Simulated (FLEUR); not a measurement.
**GaFe3: energy against a fixed spin moment**

Aim: the energy of GaFe3 as a function of its total spin moment.

Calculated with FLEUR MaX-R8.1; PBE; all-electron FLAPW, Dirac cores, scalar-relativistic bands.

**1. Starting point**

It takes space group Pm-3m (No. 221, cubic). The conventional cell has a = 3.701 Å, b = 3.701 Å, c = 3.701 Å, α = 90.00°, β = 90.00°, γ = 90.00°. Ga has 12 Fe at 2.62 Å nearest. Nearest to Fe lie 4 Ga at 2.62 Å and 8 Fe at 2.62 Å. Farther neighbours are not listed.

**2. The free run**

The free run tells which range of moments is worth scanning.

inpgen writes inp.xml from crystal.txt; cutoffs, mixing, functional, smearing and local orbitals are then set in the file. The k list default-1 (kpts.xml, not shown) is a Γ-centred 10×10×10 mesh; where the ranks do not divide the number of points, some are split in two of half the weight.

inp.xml reads:

```
<?xml version="1.0" encoding="UTF-8" standalone="no"?>
<fleurInput fleurInputVersion="0.39">
   <comment>
      GaFe3
   </comment>
   <calculationSetup>
      <cutoffs Kmax="3.6" Gmax="10.8" GmaxXC="10.8" numbands="0"/>
      <scfLoop itmax="120" minDistance="0.00002" maxIterBroyd="15" imix="Anderson" alpha="0.05" precondParam="0.0" spinf="2.0" sdNocoIR="T"/>
      <coreElectrons ctail="T" frcor="F" kcrel="0" coretail_lmax="0"/>
      <xcFunctional name="pbe" relativisticCorrections="F"/>
      <magnetism jspins="2"/>
      <soc l_soc="F" theta="0.0" phi="0.0" spav="F"/>
      <expertModes spex="0" secvar="F"/>
      <geometryOptimization l_f="F" forcealpha="1.0" forcemix="BFGS" epsdisp="0.00001" epsforce="0.00001"/>
      <ldaU l_linMix="F" mixParam="0.05" spinf="1.0"/>
   </calculationSetup>
   <cell>
      <bzIntegration valenceElectrons="61.0" mode="hist" fermiSmearingEnergy="0.00183747">
         <kPointListSelection listName="default-1"/>
         <xi:include xmlns:xi="http://www.w3.org/2001/XInclude" href="kpts.xml"> </xi:include>
      </bzIntegration>
      <xi:include xmlns:xi="http://www.w3.org/2001/XInclude" href="sym.xml"> </xi:include>
      <bulkLattice scale="1.0">
         <bravaisMatrix>
            <row-1>    6.9938763871446001     0.0000000000000000     0.0000000000000000</row-1>
            <row-2>    0.0000000000000000     6.9938763871446001     0.0000000000000000</row-2>
            <row-3>    0.0000000000000000     0.0000000000000000     6.9938763871446001</row-3>
         </bravaisMatrix>
      </bulkLattice>
   </cell>
   <atomSpecies>
      <species name="Gallium (Ga)" element="Ga" atomicNumber="31">
         <mtSphere radius="2.41" gridPoints="797" logIncrement="0.016"/>
         <atomicCutoffs lmax="10" lnonsphr="8"/>
         <electronConfig flipSpins="F">
            <coreConfig>(1s1/2) (2s1/2) (2p1/2) (2p3/2) (3s1/2) (3p1/2) (3p3/2)</coreConfig>
            <valenceConfig>(4s1/2) (3d3/2) (3d5/2) (4p1/2) (4p3/2)</valenceConfig>
            <stateOccupation state="(4p1/2)" spinUp="0.166667" spinDown="0.166667"/>
            <stateOccupation state="(4p3/2)" spinUp="0.333333" spinDown="0.333333"/>
         </electronConfig>
         <energyParameters s="4" p="4" d="3" f="4"/>
      </species>
      <species name="Iron (Fe) 2.800" element="Fe" atomicNumber="26">
         <mtSphere radius="2.41" gridPoints="797" logIncrement="0.015"/>
         <atomicCutoffs lmax="10" lnonsphr="8"/>
         <electronConfig flipSpins="F">
            <coreConfig>(1s1/2) (2s1/2) (2p1/2) (2p3/2)</coreConfig>
            <valenceConfig>(3s1/2) (3p1/2) (3p3/2) (4s1/2) (3d3/2) (3d5/2)</valenceConfig>
            <stateOccupation state="(3d3/2)" spinUp="1.4" spinDown="1.0"/>
            <stateOccupation state="(3d5/2)" spinUp="3.0" spinDown="0.6"/>
         </electronConfig>
         <energyParameters s="4" p="4" d="3" f="4"/>
         <lo type="SCLO" l="0" n="3" eDeriv="0"/>
         <lo type="SCLO" l="1" n="3" eDeriv="0"/>
      </species>
   </atomSpecies>
   <atomGroups>
      <atomGroup species="Gallium (Ga)">
         <relPos label="                   1">.0000000000 .0000000000 .0000000000</relPos>
         <force calculate="T" relaxXYZ="TTT"/>
      </atomGroup>
      <atomGroup species="Iron (Fe) 2.800">
         <relPos label="                   2">.0000000000 1.000/2.000 1.000/2.000</relPos>
         <relPos label="                   3">1.000/2.000 .0000000000 1.000/2.000</relPos>
         <relPos label="                   4">1.000/2.000 1.000/2.000 .0000000000</relPos>
         <force calculate="T" relaxXYZ="TTT"/>
      </atomGroup>
   </atomGroups>
   <output dos="F" band="F" slice="F">
      <bandDOS minEnergy="-.5*Htr" maxEnergy="0.5*Htr" sigma="0.015" storeEVData="T"/>
      <plotting iplot="0" polar="F">
         <plot TwoD="T" vec1="  1.0  0.0  0.0" vec2="  0.0  1.0  0.0" vec3="  0.0  0.0  1.0" zero="  0.0  0.0  0.0" file="plot"/>
      </plotting>
      <moessbauerParams electricFieldGradient="F" isomerShift="F" coreHyperfine="F" valenceHyperfine="F"/>
   </output>
</fleurInput>
```

crystal.txt reads:

```
GaFe3
&input film=F cartesian=F /
3.70100000000  0.00000000000  0.00000000000
0.00000000000  3.70100000000  0.00000000000
0.00000000000  0.00000000000  3.70100000000
1.8897261246
1.0 1.0 1.0

4
31 0.00000000000  0.00000000000  0.00000000000
26 0.00000000000  0.50000000000  0.50000000000 : 2.800
26 0.50000000000  0.00000000000  0.50000000000 : 2.800
26 0.50000000000  0.50000000000  0.00000000000 : 2.800

&kpt div1=10 div2=10 div3=10 gamma=T /
```

Command:

```
> OMP_NUM_THREADS=1 inpgen -f crystal.txt > inpgen.log  # inp.xml is then edited as shown
> OMP_NUM_THREADS=1 mpirun -n 4 fleur_MPI > fleur.log
```

The log of the run:

```text
Welcome to FLEUR        (www.flapw.de)
      MaX-Release 8.1          (www.max-centre.eu)

 ========== k-point set info ==========
 Selected k-point list: default-1
 k-point list type: mesh
 10 x 10 x 10
 Number of k points: 56

 ------------Calculation Setup---------------------------
 Number of MPI-tasks      :            4
 Number of PE/node        :            4
 Number of OMP-threads    :            1
 k-points in parallel     :            4
 pe's per k-point         :            1
 No of k-point loops      :           14
 Eigenvalue solver        :       lapack
 Number of basis functions:          308
 Approximate size of matrices (H+S) per k-point:         0.001 GB
 --------------------------------------------------------
 Iteration:     1   Distance:      11.05656132 me/bohr^3
 Iteration:     2   Distance:      10.56654802 me/bohr^3
 Iteration:     3   Distance:       7.10274557 me/bohr^3
 Iteration:     4   Distance:       4.17799027 me/bohr^3
 Iteration:     5   Distance:       4.44936228 me/bohr^3
 Iteration:     6   Distance:       1.14277528 me/bohr^3
 Iteration:     7   Distance:       0.54032594 me/bohr^3
 Iteration:     8   Distance:       0.27248923 me/bohr^3
 Iteration:     9   Distance:       0.12048873 me/bohr^3
 Iteration:    10   Distance:       0.05782893 me/bohr^3
 Iteration:    11   Distance:       0.02064325 me/bohr^3
 Iteration:    12   Distance:       0.02076298 me/bohr^3
 Iteration:    13   Distance:       0.00447580 me/bohr^3
 Iteration:    14   Distance:       0.00379627 me/bohr^3
 Iteration:    15   Distance:       0.00060172 me/bohr^3
 Iteration:    16   Distance:       0.00058251 me/bohr^3
 Iteration:    17   Distance:       0.00045660 me/bohr^3
 Iteration:    18   Distance:       0.00030504 me/bohr^3
 Iteration:    19   Distance:       0.00008969 me/bohr^3
 Iteration:    20   Distance:       0.00002545 me/bohr^3
 Iteration:    21   Distance:       0.00002132 me/bohr^3
 Iteration:    22   Distance:       0.00000545 me/bohr^3

 ********************************************************************
 Run finished successfully
 Stop message:
   all done
 ********************************************************************

--- out.xml (last complete iteration) ---
<iteration numberForCurrentRun="   22" overallNumber="   22">
         <energyParameters units="Htr">
            <atomicEP atomType="1" spin="1" branch="4s" branchLowest="-4.94" branchHighest="0.95" value="0.0851281816"/>
            <atomicEP atomType="1" spin="1" branch="4p" branchLowest="-3.13" branchHighest="1.55" value="0.2779178068"/>
            <atomicEP atomType="1" spin="1" branch="3d" branchLowest="-9.99" branchHighest="-0.18" value="-0.1987799177"/>
            <atomicEP atomType="1" spin="1" branch="4f" branchLowest="-9.99" branchHighest="3.26" value="0.6289049731"/>
            <atomicEP atomType="2" spin="1" branch="4s" branchLowest="-2.90" branchHighest="1.59" value="0.1973556821"/>
            <atomicEP atomType="2" spin="1" branch="4p" branchLowest="-1.65" branchHighest="2.13" value="0.3322889243"/>
            <atomicEP atomType="2" spin="1" branch="3d" branchLowest="-9.99" branchHighest="0.36" value="0.2495792512"/>
            <atomicEP atomType="2" spin="1" branch="4f" branchLowest="-9.99" branchHighest="3.24" value="0.6471137589"/>
            <loAtomicEP atomType="2" spin="1" branch="3s" branchLowest="-29.54" branchHighest="-2.90" value="-2.9091056633"/>
            <loAtomicEP atomType="2" spin="1" branch="3p" branchLowest="-25.08" branchHighest="-1.65" value="-1.6618526805"/>
            <atomicEP atomType="1" spin="2" branch="4s" branchLowest="-4.94" branchHighest="0.94" value="0.0658785643"/>
            <atomicEP atomType="1" spin="2" branch="4p" branchLowest="-3.13" branchHighest="1.54" value="0.2549242255"/>
            <atomicEP atomType="1" spin="2" branch="3d" branchLowest="-9.99" branchHighest="-0.18" value="-0.1999348723"/>
            <atomicEP atomType="1" spin="2" branch="4f" branchLowest="-9.99" branchHighest="3.25" value="0.6037850934"/>
            <atomicEP atomType="2" spin="2" branch="4s" branchLowest="-2.80" branchHighest="1.66" value="0.1967403362"/>
            <atomicEP atomType="2" spin="2" branch="4p" branchLowest="-1.55" branchHighest="2.20" value="0.3245846993"/>
            <atomicEP atomType="2" spin="2" branch="3d" branchLowest="-9.99" branchHighest="0.46" value="0.3229099894"/>
            <atomicEP atomType="2" spin="2" branch="4f" branchLowest="-9.99" branchHighest="3.30" value="0.6339752078"/>
            <loAtomicEP atomType="2" spin="2" branch="3s" branchLowest="-29.50" branchHighest="-2.80" value="-2.8061357369"/>
            <loAtomicEP atomType="2" spin="2" branch="3p" branchLowest="-25.05" branchHighest="-1.55" value="-1.5613735215"/>
         </energyParameters>
         <bandgap value="0.0072534176" units="eV"/>
         <sumValenceSingleParticleEnergies value="-41.8571701707" units="Htr"/>
         <FermiEnergy value="0.3331843103" units="Htr"/>
         <valenceDensity>
            <mtCharges spin="1">
               <mtCharge atomType="1" total="5.8854037" s="0.4511861" p="0.4131504" d="4.9976391" f="0.0177177"/>
               <mtCharge atomType="2" total="8.7859263" s="1.2110786" p="3.2121128" d="4.3447817" f="0.0137054"/>
            </mtCharges>
            <mtCharges spin="2">
               <mtCharge atomType="1" total="6.0294484" s="0.4639251" p="0.5643179" d="4.9840072" f="0.0139686"/>
               <mtCharge atomType="2" total="6.3416040" s="1.2077996" p="3.2270457" d="1.8919417" f="0.0120763"/>
            </mtCharges>
            <spinDependentCharge spin="1" total="34.0263156" interstitial="1.7831331" mtSpheres="32.2431825"/>
            <spinDependentCharge spin="2" total="26.9736844" interstitial="1.9194239" mtSpheres="25.0542605"/>
            <totalCharge value="61.0000000000"/>
         </valenceDensity>
         <coreStates atomType="     1" atomicNumber=" 31" spin="1" kinEnergy="    924.1727487584" eigValSum="   -555.1757740758" lostElectrons=" 0.000362">
            <state n="1" l="0" j="0.5" energy="-375.3369091747" weight="1.0000000000"/>
            <state n="2" l="0" j="0.5" energy="-45.8746345344" weight="1.0000000000"/>
            <state n="2" l="1" j="0.5" energy="-40.5508087714" weight="1.0000000000"/>
            <state n="2" l="1" j="1.5" energy="-39.5345890783" weight="2.0000000000"/>
            <state n="3" l="0" j="0.5" energy="-4.9430499808" weight="1.0000000000"/>
            <state n="3" l="1" j="0.5" energy="-3.2226248865" weight="1.0000000000"/>
            <state n="3" l="1" j="1.5" energy="-3.0892842857" weight="2.0000000000"/>
         </coreStates>
         <coreStates atomType="     1" atomicNumber=" 31" spin="2" kinEnergy="    924.1674752611" eigValSum="   -555.1760645776" lostElectrons=" 0.000369">
            <state n="1" l="0" j="0.5" energy="-375.3372971853" weight="1.0000000000"/>
            <state n="2" l="0" j="0.5" energy="-45.8744092123" weight="1.0000000000"/>
            <state n="2" l="1" j="0.5" energy="-40.5508590859" weight="1.0000000000"/>
            <state n="2" l="1" j="1.5" energy="-39.5346186278" weight="2.0000000000"/>
            <state n="3" l="0" j="0.5" energy="-4.9429738930" weight="1.0000000000"/>
            <state n="3" l="1" j="0.5" energy="-3.2226424023" weight="1.0000000000"/>
            <state n="3" l="1" j="1.5" energy="-3.0893227716" weight="2.0000000000"/>
         </coreStates>
         <coreStates atomType="     2" atomicNumber=" 26" spin="1" kinEnergy="    574.6410473668" eigValSum="   -361.3592797710" lostElectrons=" 0.000000">
            <state n="1" l="0" j="0.5" energy="-256.5601769664" weight="1.0000000000"/>
            <state n="2" l="0" j="0.5" energy="-29.5449006594" weight="1.0000000000"/>
            <state n="2" l="1" j="0.5" energy="-25.3902128004" weight="1.0000000000"/>
            <state n="2" l="1" j="1.5" energy="-24.9319946724" weight="2.0000000000"/>
         </coreStates>
         <coreStates atomType="     2" atomicNumber=" 26" spin="2" kinEnergy="    575.1065841279" eigValSum="   -361.2111971076" lostElectrons=" 0.000000">
            <state n="1" l="0" j="0.5" energy="-256.5604845109" weight="1.0000000000"/>
            <state n="2" l="0" j="0.5" energy="-29.4995099534" weight="1.0000000000"/>
            <state n="2" l="1" j="0.5" energy="-25.3565443655" weight="1.0000000000"/>
            <state n="2" l="1" j="1.5" energy="-24.8973291389" weight="2.0000000000"/>
         </coreStates>
         <allElectronCharges>
            <spinDependentCharge spin="1" total="58.0263156" interstitial="1.7834612" mtSpheres="56.2428544"/>
            <spinDependentCharge spin="2" total="50.9736844" interstitial="1.9197581" mtSpheres="49.0539263"/>
            <totalCharge value="108.9999999876"/>
         </allElectronCharges>
         <magneticMomentsInMTSpheres units="muBohr">
            <globalMagMoment atomType="1" vec="0.00000   0.00000  -0.14404"/>
            <localMagMoment atomType="1" vec="0.00000   0.00000  -0.14404"/>
            <globalMagMoment atomType="2" vec="0.00000   0.00000   2.44432"/>
            <localMagMoment atomType="2" vec="0.00000   0.00000   2.44432"/>
         </magneticMomentsInMTSpheres>
         <moessbauerParams unitsHFF="kG" unitsIS="e/bohr^3" unitsEFG="Htr/bohr^2">
         </moessbauerParams>
         <totalEnergy value="    -5762.5488421880" units="Htr">
            <sumOfEigenvalues value="    -3319.9204394597">
               <coreElectrons value="-3278.0632692890"/>
               <valenceElectrons value="-41.8571701707"/>
            </sumOfEigenvalues>
            <densityCoulombPotentialIntegral value="-8856.7731381824"/>
            <densityEffectivePotentialIntegral value="-9173.1218713086"/>
            <chargeDenXCDenIntegral value="-243.5777361024"/>
            <FockExchangeEnergyValence value="0.0000000000"/>
            <FockExchangeEnergyCore value="0.0000000000"/>
            <atomTypeDependentContributions atomType="1">
               <electronNucleiInteractionDifferentMTs value="2341.4404557556"/>
               <MadelungTerm value="-11.5862341675"/>
            </atomTypeDependentContributions>
            <atomTypeDependentContributions atomType="2">
               <electronNucleiInteractionDifferentMTs value="4563.9869021447"/>
               <MadelungTerm value="-26.7723767755"/>
            </atomTypeDependentContributions>
            <tkbTimesEntropy value="0.0004898880"/>
            <freeEnergy value="-5762.5493320760"/>
            <extrapolationTo0K value="-5762.5490871320"/>
         </totalEnergy>
         <densityConvergence units="me/bohr^3">
            <chargeDensity spin="1" distance="0.0000029405"/>
            <chargeDensity spin="2" distance="0.0000045578"/>
            <overallChargeDensity distance="0.0000054497"/>
            <spinDensity distance="0.0000053983"/>
         </densityConvergence>
      </iteration>
```

Run time: 62 s. Hardware: 4 MPI ranks of Intel Xeon Platinum 8559C (Emerald Rapids), shared host; peak memory 0.29 GiB; 4.1 min of CPU time.

Spin moment in the muffin-tin sphere by atom:

```csv
atom,spin moment in the muffin-tin sphere (μB)
Ga1,-0.14
Fe2,2.44
Fe3,2.44
Fe4,2.44
```

This step gave:

| Quantity | Value |
| --- | --- |
| free energy | -156806.9556 eV |
| program's band gap on this mesh (in a metal only a level spacing) | 0.007253 eV |
| magnetization | 7.053 μB |
| final state | ferromagnetic, with opposed induced moments |

After 22 cycles the largest moment stands at 2.44 μB.

**3. No spin polarisation**

inp.xml, as its differences from that of step 2:

```diff
@@ -10,3 +10,3 @@
       <xcFunctional name="pbe" relativisticCorrections="F"/>
-      <magnetism jspins="2"/>
+      <magnetism jspins="1"/>
       <soc l_soc="F" theta="0.0" phi="0.0" spav="F"/>
@@ -42,3 +42,3 @@
       </species>
-      <species name="Iron (Fe) 2.800" element="Fe" atomicNumber="26">
+      <species name="Iron (Fe)" element="Fe" atomicNumber="26">
          <mtSphere radius="2.41" gridPoints="797" logIncrement="0.015"/>
@@ -48,4 +48,4 @@
             <valenceConfig>(3s1/2) (3p1/2) (3p3/2) (4s1/2) (3d3/2) (3d5/2)</valenceConfig>
-            <stateOccupation state="(3d3/2)" spinUp="1.4" spinDown="1.0"/>
-            <stateOccupation state="(3d5/2)" spinUp="3.0" spinDown="0.6"/>
+            <stateOccupation state="(3d3/2)" spinUp="1.200000" spinDown="1.200000"/>
+            <stateOccupation state="(3d5/2)" spinUp="1.800000" spinDown="1.800000"/>
          </electronConfig>
@@ -61,3 +61,3 @@
       </atomGroup>
-      <atomGroup species="Iron (Fe) 2.800">
+      <atomGroup species="Iron (Fe)">
          <relPos label="                   2">.0000000000 1.000/2.000 1.000/2.000</relPos>
```

crystal.txt reads:

```
GaFe3
&input film=F cartesian=F /
3.70100000000  0.00000000000  0.00000000000
0.00000000000  3.70100000000  0.00000000000
0.00000000000  0.00000000000  3.70100000000
1.8897261246
1.0 1.0 1.0

4
31 0.00000000000  0.00000000000  0.00000000000
26 0.00000000000  0.50000000000  0.50000000000
26 0.50000000000  0.00000000000  0.50000000000
26 0.50000000000  0.50000000000  0.00000000000

&kpt div1=10 div2=10 div3=10 gamma=T /
```

The log of the run:

```text
[banner, memory and clock lines left out]
Welcome to FLEUR        (www.flapw.de)
      MaX-Release 8.1          (www.max-centre.eu)

 ========== k-point set info ==========
 Selected k-point list: default-1
 k-point list type: mesh
 10 x 10 x 10
 Number of k points: 56

 [... set-up left out ...]
 Iteration:     1   Distance:       9.56522961 me/bohr^3
 Iteration:     2   Distance:       8.20418816 me/bohr^3
 Iteration:     3   Distance:       5.55368882 me/bohr^3
 Iteration:     4   Distance:       2.48627473 me/bohr^3
 Iteration:     5   Distance:       2.43093779 me/bohr^3
 Iteration:     6   Distance:       1.15743591 me/bohr^3
 Iteration:     7   Distance:       0.27267287 me/bohr^3
 Iteration:     8   Distance:       0.21161807 me/bohr^3
[... lines left out ...]
 Iteration:    14   Distance:       0.00013687 me/bohr^3
 Iteration:    15   Distance:       0.00023516 me/bohr^3
 Iteration:    16   Distance:       0.00020278 me/bohr^3
 Iteration:    17   Distance:       0.00006209 me/bohr^3
 Iteration:    18   Distance:       0.00003466 me/bohr^3
 Iteration:    19   Distance:       0.00000745 me/bohr^3

 ********************************************************************
 Run finished successfully
 Stop message:
   all done
 ********************************************************************

--- out.xml (last complete iteration) ---
<iteration numberForCurrentRun="   19" overallNumber="   19">
         [... left out ...]
         <bandgap value="0.0016711541" units="eV"/>
         <sumValenceSingleParticleEnergies value="-41.8641660636" units="Htr"/>
         <FermiEnergy value="0.3230382377" units="Htr"/>
         [... left out ...]
         <totalEnergy value="    -5762.4796573499" units="Htr">
            <sumOfEigenvalues value="    -3320.3110974044">
               <coreElectrons value="-3278.4469313408"/>
               <valenceElectrons value="-41.8641660636"/>
            </sumOfEigenvalues>
         [... left out ...]
            <freeEnergy value="-5762.4836361637"/>
            <extrapolationTo0K value="-5762.4816467568"/>
         </totalEnergy>
         <densityConvergence units="me/bohr^3">
            <chargeDensity spin="1" distance="0.0000074522"/>
         </densityConvergence>
      </iteration>
```

Elapsed: 28 s, on 4 MPI ranks; peak memory 0.25 GiB.

This step gave:

| Quantity | Value |
| --- | --- |
| free energy | -156805.1680 eV |
| program's band gap on this mesh (in a metal only a level spacing) | 0.001671 eV |
| final state | non-magnetic (no spin polarisation) |

Its energy lies +1787.7 meV a cell from the free run's.

(Part 1 of 2 ends here.)

[Logs and program files are shortened in this print: banners, set-up blocks, solver, clock and traceback lines can be left out without a mark of their own.]

[Logs are printed without paths, hosts, clocks, repeated set-up lines and the standing remarks that a program may print on its own settings, such as how far it seeks lower states.]

[Hosts, paths, dates, database ids (printed as entryN), source tags and the programs' standing remarks are cut or masked in the printed files.]

[Where a cell is said to come from a database of computed structures, the database is the Materials Project.]
